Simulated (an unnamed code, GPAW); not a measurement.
**SnS2 (model structure): what the settings do to the optical spectrum**

How far do the settings move the optical read-outs of SnS2 (model structure)? The structure is a model built here, which may or may not match a known phase. The cell is first relaxed with the unnamed code.

Main program and level: GPAW 26.7.0; DFT, revPBE, plane-wave PAW (GPAW data sets), scalar-relativistic, RPA, optical limit.

This is a report of a sequence of runs, with most program output left out.

### 1. The structure

The cell holds 3 atoms: 1 Sn and 2 S. Cell: a = 3.250 Å, b = 3.250 Å, c = 29.124 Å, α = 90.0°, β = 90.0°, γ = 60.0°. All Ti replaced by Sn in a single layer of TiS2. Vacuum lies along c. The height across the vacuum is the one that the program set for its solve, not the one typed.

### 2. Relaxation

The structure was built or cut out here, so it is relaxed before any spectrum is computed.

This step: DFT, revPBE, plane-wave PAW, default files, scalar-relativistic, relaxation (unnamed code).

Input file input.yaml:

```yaml
crystal:
  lattice:
    - [3.2495790514, -8.0e-10, 0.0]
    - [1.62491352, 2.8141464184, 0.0]
    - [0.0, 0.0, 18.80506101]
  atoms:
    - { symbol: Sn, position: [0.0, 0.0, 0.5000806] }
    - { symbol: S, position: [0.33278501, 0.33278501, 0.57077285] }
    - { symbol: S, position: [0.66604039, 0.66604039, 0.42922715] }
  periodic: [true, true, false]
kpoints:
  mp_grid: { grid: [8, 8, 1] }
scf:
  occupations: { method: fermi_dirac, width: 0.05 }
hamiltonian:
  xc: revpbe
output:
  forces: true
  stress: true
relax:
  f_tol: 0.02
  max_steps: 50
  cell: {}
```

On the command line:

```console
$ dft run input.yaml --threads 1 --pin off --max-ram 4096MiB --backend cpu --events-out ev --progress --plain --runs-dir out
```

Run time: 97 s. Hardware: 1 thread of Arm Neoverse V1, shared host; peak memory 0.48 GiB.

With the open boundary the program solves in a cell lengthened to 29.1 Å along the normal; volumes below are of that cell.

The steps of the relaxation:

| step | energy less that of the first step (eV) | largest force component (eV/Å) | volume (Å³) |
| --- | --- | --- | --- |
| 1 | 0.0000 | 6.2426 | 266.33 |
| 2 | -2.1101 | 1.3819 | 278.70 |
| 3 | -2.8506 | 0.7219 | 306.31 |
| 4 | -3.1642 | 0.1881 | 334.79 |
| 5 | -3.1970 | 0.0369 | 346.72 |
| 6 | -3.1980 | 0.0023 | 349.70 |
| 7* | -3.2113 | 0.0094 | 349.70 |
| 8 | -3.2114 | 0.0241 | 350.94 |
| 9 | -3.2114 | 0.0003 | 350.81 |
| 10* | -3.2115 | 0.0003 | 350.81 |

Relaxation steps marked * repeat the geometry before them on a plane-wave basis chosen anew for their cell, so energy and pressure can jump there.

The run keeps the 2 symmetry operations that it works with, so distortions that break them were not tested.

| cell as run | before | after | change |
| --- | --- | --- | --- |
| a (Å) | 3.250 | 3.729 | +14.8 % |
| b (Å) | 3.250 | 3.729 | +14.8 % |

The atoms that moved most (Å, along periodic axes as changes of fractional coordinates times the final cell, across vacuum about the mean position):

| atom | dx | dy | dz | length |
| --- | --- | --- | --- | --- |
| S2 | 0.001 | 0.001 | 0.149 | 0.149 |
| S3 | 0.001 | 0.001 | -0.148 | 0.148 |

Final coordinates:

```xyz
3
Lattice="3.7295 -0.0001 0.0000 1.8648 3.2298 0.0000 0.0000 0.0000 29.1236" Properties=species:S:1:pos:R:3
Sn   -0.0022   -0.0013    9.4030
S     1.8626    1.0753   10.8823
S     3.7274    2.1519    7.9237
```

The relaxation ends with a largest force component of 3.0e-4 eV/Å.

### 3. Ground state

First the ground state: is it a metal or has it a gap?

This step: DFT, revPBE, plane-wave PAW (GPAW data sets), scalar-relativistic, ground state (GPAW 26.7.0).

The cell differs from the one that the last finished run ended in (c 29.124 → 18.805 Å).

Input file gs.py:

```python
from ase import Atoms
from ase.dft.bandgap import bandgap
from gpaw import GPAW, PW, FermiDirac

atoms = Atoms(['Sn', 'S', 'S'],
              cell=[[3.729499088377, -0.000082162290, 0.000000000000],
                    [1.864820698819, 3.229799872780, 0.000000000000],
                    [0.000000000000, 0.000000000000, 18.805061010000]],
              scaled_positions=[[0.999608673900, 0.999608673900, 0.500000000000],
                                [0.332942007233, 0.332942007233, 0.578664318700],
                                [0.666275340567, 0.666275340567, 0.421335681300]],
              pbc=[True, True, False])
atoms.calc = GPAW(mode=PW(500), xc='revPBE', kpts={'size': (7, 7, 1), 'gamma': True},
                  occupations=FermiDirac(0.05), maxiter=150, txt='gs.txt')
print('energy (eV)', atoms.get_potential_energy())
print('Fermi level (eV)', atoms.calc.get_fermi_level())
print('valence electrons', atoms.calc.get_number_of_electrons())
print('gap (eV)', bandgap(atoms.calc, output=None)[0])
print('direct gap (eV)', bandgap(atoms.calc, direct=True, output=None)[0])
atoms.calc.write('gs.gpw')
```

On the command line:

```console
$ OMP_NUM_THREADS=1 python gs.py
```

Numbers from this step:

| Quantity | Value |
| --- | --- |
| energy | -12.62 eV |
| Fermi energy | -2.536 eV |
| gap on the k-mesh | 1.718 eV |
| direct gap on the mesh | 1.916 eV |
| electrons | 26 |

There is a gap, 1.72 eV on this mesh (points off the mesh can give less), so no carriers' term is needed.

### 4. Bands for the response

The response needs many more empty bands than the density does.

This step: DFT, revPBE, plane-wave PAW (GPAW data sets), scalar-relativistic, bands at fixed density (GPAW 26.7.0).

Input file nscf.py:

```python
from ase.dft.bandgap import bandgap
from gpaw import GPAW, FermiDirac

calc = GPAW('gs.gpw').fixed_density(kpts={'size': (24, 24, 1), 'gamma': True}, nbands=57, convergence={'bands': 51},
                                    occupations=FermiDirac(0.001), txt='nscf.txt')
print('gap (eV)', bandgap(calc, output=None)[0])
print('direct gap (eV)', bandgap(calc, direct=True, output=None)[0])
print('top band over the Fermi level (eV)', min(calc.get_eigenvalues(kpt=k)[50] for k in range(len(calc.get_ibz_k_points()))) - calc.get_fermi_level())
calc.write('full.gpw', mode='all')
```

On the command line:

```console
$ OMP_NUM_THREADS=1 python nscf.py
```

This step gave:

| Item | Value |
| --- | --- |
| gap on the k-mesh | 1.628 eV |
| direct gap on the mesh | 1.843 eV |

### 5. Dielectric function, RPA

Transitions between filled and empty bands, summed over the zone, give the optical response, so mesh, band count and broadening shape it.

The induced potential is part of this response.

This step: DFT, revPBE, plane-wave PAW (GPAW data sets), scalar-relativistic, RPA, optical limit (GPAW 26.7.0).

Input file df.py:

```python
from gpaw.response.df import DielectricFunction

df = DielectricFunction('full.gpw', frequencies={'type': 'nonlinear', 'domega0': 0.03, 'omega2': 8},
                        ecut=50,
                        eta=0.1,
                        nbands=51,
                        truncation='2D',
                        txt='df.txt')
for direction in ['x', 'y', 'z']:
    df.get_polarizability(xc='RPA', direction=direction, filename=f'df_{direction}.csv')
```

On the command line:

```console
$ OMP_NUM_THREADS=1 python df.py
```

Numbers from this step:

| Quantity | Value |
| --- | --- |
| static polarisability along x | 3.077 Å |
| strongest absorbance peak | 5.190 eV |
| peak absorbance | 18.99 % |

The absorbance of the free sheet, E ∥ x or y has structure finer than the step of the table below, so its rows give means over 0.5 eV, whole bins alone (the curve runs from 0 to 15.0 eV). Peaks (eV: height): 3.98: 14.2, 5.17: 18.9, 7.04: 14.9, 8.96: 8.77.

Values under the direct gap are tails of Lorentzian lines. Table of absorbance of the free sheet, E ∥ x or y by photon energy; means over each step:

| photon energy (eV) | absorbance of the free sheet, E ∥ x or y (%) |
| --- | --- |
| 0.5 | 0.00560 |
| 1.0 | 0.0244 |
| 1.5 | 0.0774 |
| 2.0 | 0.431 |
| 2.5 | 1.47 |
| 3.0 | 3.78 |
| 3.5 | 5.07 |
| 4.0 | 12.0 |
| 4.5 | 10.7 |
| 5.0 | 14.9 |
| 5.5 | 15.0 |
| 6.0 | 11.9 |
| 6.5 | 12.2 |
| 7.0 | 13.5 |
| 7.5 | 8.76 |
| 8.0 | 5.77 |
| 8.5 | 5.60 |
| 9.0 | 8.24 |
| 9.5 | 7.90 |
| 10.0 | 7.66 |
| 10.5 | 5.75 |
| 11.0 | 4.75 |
| 11.5 | 4.61 |
| 12.0 | 4.24 |
| 12.5 | 4.05 |
| 13.0 | 3.79 |
| 13.5 | 3.40 |
| 14.0 | 3.57 |
| 14.5 | 3.53 |

### 6. Scissors of 1.5 eV

A scissors shift moves all empty bands up rigidly, as a cheap stand-in for the quasiparticle correction.

df.py: that of step 5 with these lines changed.

```diff
@@ -7,4 +7,5 @@
                         truncation='2D',
+                        eshift=1.5,
                         txt='df.txt')
-for direction in ['x', 'y', 'z']:
+for direction in ['x']:
     df.get_polarizability(xc='RPA', direction=direction, filename=f'df_{direction}.csv')
```

On the command line:

```console
$ OMP_NUM_THREADS=1 python df.py
```

Read-outs, printed or worked out from the files:

- static polarisability along x: 2.390 Å
- strongest absorbance peak: 6.694 eV
- peak absorbance: 23.20 %

The absorbance of the free sheet has structure finer than the step of the table below, so its rows give means over 0.5 eV, whole bins alone (the curve runs from 0 to 15.0 eV). Peaks (eV: height): base run 3.98: 14.2, 5.17: 18.9, 7.04: 14.9, 8.96: 8.77; scissors of 1.5 eV 5.47: 18.6, 6.71: 23.1, 8.52: 17.6, 10.45: 10.2.

The runs together. The absorbance of the free sheet by photon energy; means over each step:

| photon energy (eV) | base run (%) | scissors of 1.5 eV (%) |
| --- | --- | --- |
| 0.5 | 0.00560 | 0.00207 |
| 1.0 | 0.0244 | 0.00822 |
| 1.5 | 0.0774 | 0.0200 |
| 2.0 | 0.431 | 0.0409 |
| 2.5 | 1.47 | 0.0795 |
| 3.0 | 3.78 | 0.172 |
| 3.5 | 5.07 | 0.760 |
| 4.0 | 12.0 | 2.34 |
| 4.5 | 10.7 | 5.58 |
| 5.0 | 14.9 | 7.11 |
| 5.5 | 15.0 | 15.8 |
| 6.0 | 11.9 | 13.8 |
| 6.5 | 12.2 | 18.5 |
| 7.0 | 13.5 | 18.3 |
| 7.5 | 8.76 | 14.5 |
| 8.0 | 5.77 | 14.7 |
| 8.5 | 5.60 | 16.1 |
| 9.0 | 8.24 | 10.5 |
| 9.5 | 7.90 | 6.92 |
| 10.0 | 7.66 | 6.60 |
| 10.5 | 5.75 | 9.57 |
| 11.0 | 4.75 | 9.15 |
| 11.5 | 4.61 | 8.81 |
| 12.0 | 4.24 | 6.64 |
| 12.5 | 4.05 | 5.46 |
| 13.0 | 3.79 | 5.27 |
| 13.5 | 3.40 | 4.82 |
| 14.0 | 3.57 | 4.59 |
| 14.5 | 3.53 | 4.28 |

The static polarisability goes from 3.08 to 2.39 Å and the strongest peak goes from 5.19 to 6.69 eV.

### 7. Broadening, 0.5 eV

The broadening is typed; it stands in for lifetimes and for the finite mesh, and it sets peak heights.

df.py: that of step 6 with these lines changed.

```diff
@@ -4,6 +4,5 @@
                         ecut=50,
-                        eta=0.1,
+                        eta=0.5,
                         nbands=51,
                         truncation='2D',
-                        eshift=1.5,
                         txt='df.txt')
```

On the command line:

```console
$ OMP_NUM_THREADS=1 python df.py
```

Numbers from this step:

| Quantity | Value |
| --- | --- |
| static polarisability along x | 3.041 Å |
| strongest absorbance peak | 5.334 eV |
| peak absorbance | 12.82 % |

The absorbance of the free sheet has structure finer than the step of the table below, so its rows give means over 0.5 eV, whole bins alone (the curve runs from 0 to 15.0 eV). Peaks (eV: height): base run 3.98: 14.2, 5.17: 18.9, 7.04: 14.9, 8.96: 8.77; broadening, 0.5 eV 5.32: 12.8.

The runs together. Table of absorbance of the free sheet by photon energy; means over each step:

| photon energy (eV) | base run (%) | broadening, 0.5 eV (%) |
| --- | --- | --- |
| 0.5 | 0.00560 | 0.0268 |
| 1.0 | 0.0244 | 0.114 |
| 1.5 | 0.0774 | 0.323 |
| 2.0 | 0.431 | 0.823 |
| 2.5 | 1.47 | 1.86 |
| 3.0 | 3.78 | 3.51 |
| 3.5 | 5.07 | 5.72 |
| 4.0 | 12.0 | 8.66 |
| 4.5 | 10.7 | 10.2 |
| 5.0 | 14.9 | 12.0 |
| 5.5 | 15.0 | 12.6 |
| 6.0 | 11.9 | 11.8 |
| 6.5 | 12.2 | 11.5 |
| 7.0 | 13.5 | 11.2 |
| 7.5 | 8.76 | 9.32 |
| 8.0 | 5.77 | 7.50 |
| 8.5 | 5.60 | 7.01 |
| 9.0 | 8.24 | 7.51 |
| 9.5 | 7.90 | 7.52 |
| 10.0 | 7.66 | 7.05 |
| 10.5 | 5.75 | 6.16 |
| 11.0 | 4.75 | 5.39 |
| 11.5 | 4.61 | 4.94 |
| 12.0 | 4.24 | 4.60 |
| 12.5 | 4.05 | 4.31 |
| 13.0 | 3.79 | 4.05 |
| 13.5 | 3.40 | 3.83 |
| 14.0 | 3.57 | 3.75 |
| 14.5 | 3.53 | 3.66 |

The static polarisability goes from 3.08 to 3.04 Å and the strongest peak goes from 5.19 to 5.33 eV.

### 8. Local-field cutoff, 15 eV

Local fields come from the short-wavelength part of the response; the cutoff sets how many plane waves describe it.

Input file df.py:

```python
from gpaw.response.df import DielectricFunction

df = DielectricFunction('full.gpw', frequencies={'type': 'nonlinear', 'domega0': 0.03, 'omega2': 8},
                        ecut=15,
                        eta=0.1,
                        nbands=51,
                        truncation='2D',
                        txt='df.txt')
for direction in ['z']:
    df.get_polarizability(xc='RPA', direction=direction, filename=f'df_{direction}.csv')
```

On the command line:

```console
$ OMP_NUM_THREADS=1 python df.py
```

The local-field cutoff is low, so local fields may not be converged.

The Im polarisability per area has structure finer than the step of the table below, so its rows give means over 0.5 eV, whole bins alone (the curve runs from 0 to 15.0 eV). Peaks (eV: height): base run 9.62: 0.200, 14.40: 0.355; local-field cutoff, 15 eV 9.55: 0.145.

The runs together. The Im polarisability per area by photon energy; means over each step:

| photon energy (eV) | base run (Å) | local-field cutoff, 15 eV (Å) |
| --- | --- | --- |
| 0.5 | 1.7e-4 | 1.6e-4 |
| 1.0 | 3.5e-4 | 3.3e-4 |
| 1.5 | 5.5e-4 | 5.2e-4 |
| 2.0 | 8.2e-4 | 7.7e-4 |
| 2.5 | 0.00139 | 0.00128 |
| 3.0 | 0.00534 | 0.00452 |
| 3.5 | 0.0112 | 0.00846 |
| 4.0 | 0.00948 | 0.00849 |
| 4.5 | 0.00852 | 0.00733 |
| 5.0 | 0.00788 | 0.00677 |
| 5.5 | 0.0239 | 0.0184 |
| 6.0 | 0.0325 | 0.0225 |
| 6.5 | 0.0284 | 0.0201 |
| 7.0 | 0.0397 | 0.0313 |
| 7.5 | 0.0561 | 0.0520 |
| 8.0 | 0.0846 | 0.0834 |
| 8.5 | 0.114 | 0.111 |
| 9.0 | 0.132 | 0.122 |
| 9.5 | 0.173 | 0.131 |
| 10.0 | 0.128 | 0.0885 |
| 10.5 | 0.111 | 0.0839 |
| 11.0 | 0.119 | 0.0998 |
| 11.5 | 0.135 | 0.109 |
| 12.0 | 0.124 | 0.0982 |
| 12.5 | 0.153 | 0.127 |
| 13.0 | 0.189 | 0.160 |
| 13.5 | 0.215 | 0.190 |
| 14.0 | 0.298 | 0.242 |
| 14.5 | 0.351 | 0.259 |

### 9. The ladder

Missteps, static runs and runs along another axis are left out of this table.

The series side by side:

| no. | run | static polarisability along x (Å) | strongest absorbance peak (eV) |
| --- | --- | --- | --- |
| 1 | dielectric function, RPA | 3.077 | 5.190 |
| 2 | scissors of 1.5 eV | 2.390 | 6.694 |
| 3 | broadening, 0.5 eV | 3.041 | 5.334 |

### 10. What came out

| Quantity | Value |
| --- | --- |
| static polarisability along x | 3.08 Å |
| strongest absorbance peak | 5.19 eV |
| peak absorbance | 19.0 % |

The static polarisability moves most in “scissors of 1.5 eV” (-22 %) and “broadening, 0.5 eV” (-1 %). In the base run the highest peak of the absorbance is 19.0 % of normally incident light, at 5.19 eV (E ∥ x, up to 15 eV). Across the runs of step 9 the static polarisability along x runs from 2.39 Å (scissors of 1.5 eV) to 3.08 Å (dielectric function, RPA). Excitons and phonon-assisted transitions are missing; revPBE gaps are as a rule too small, which pulls the onset down and the polarisability up. Spin-orbit coupling is left out although heavy atoms are present. The sum runs over mesh points, so small or evenly spaced maxima can still be ripples of the mesh. GPAW gives the polarisability directly, with the Coulomb interaction cut off across the sheet.

[Machine, clock and banner lines and Python warnings are left out of the logs.]

[Logs are printed without paths, hosts, clocks, repeated set-up lines and the standing remarks that a program may print on its own settings, such as how far it seeks lower states.]

[Hosts, paths, dates, database ids (printed as entryN), source tags and the programs' standing remarks are cut or masked in the printed files.]
